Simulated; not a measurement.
**TeO2 (P2_12_12_1): relaxation for a chemical potential**

The structure is orthorhombic, space group P2_12_12_1 (No. 19). Conventional cell: a = 4.434 Å, b = 4.885 Å, c = 8.780 Å, α = 90.00°, β = 90.00°, γ = 90.00°. Nearest to Te lie 4 O at 1.86 to 2.18 Å. Nearest to O lie 2 Te at 1.90 to 2.07 Å. Nearest to O lie 2 Te at 1.86 to 2.18 Å. Farther neighbours and most contacts between anions are not listed.

```yaml
method: plane-wave PAW DFT, r2SCAN; relaxation of a reference phase for chemical potentials; PAW set soft_1
program: unnamed code
settings: cutoff 500 eV, 6×6×3 k-mesh, smearing width 0.01 eV, PAW set soft 1
cost: 1 run, 64 s in all on 4 threads of Intel Xeon Platinum 8375C at 2.90GHz (Ice Lake), shared host (the runs of this entry)
formation_energy_from_te_trigonal_tellurium_and_o_o2_molecule: -1.061 eV/atom
volume_per_atom_start_and_end: 15.62 and 15.85 Å³
cell_vectors_at_the_end_lengths: 4.434, 4.885, 8.780 Å
```

The cell grew by 1.5 % in volume. First to last step the energy falls by 0.005 eV, across changes of basis; the largest move, 0.028 Å, is that of O9 and 3 other atoms alike.

[Logs are printed without paths, hosts, clocks, repeated set-up lines and the standing remarks that a program may print on its own settings, such as how far it seeks lower states.]

[Hosts, paths, dates, database ids (printed as entryN), source tags and the programs' standing remarks are cut or masked in the printed files.]
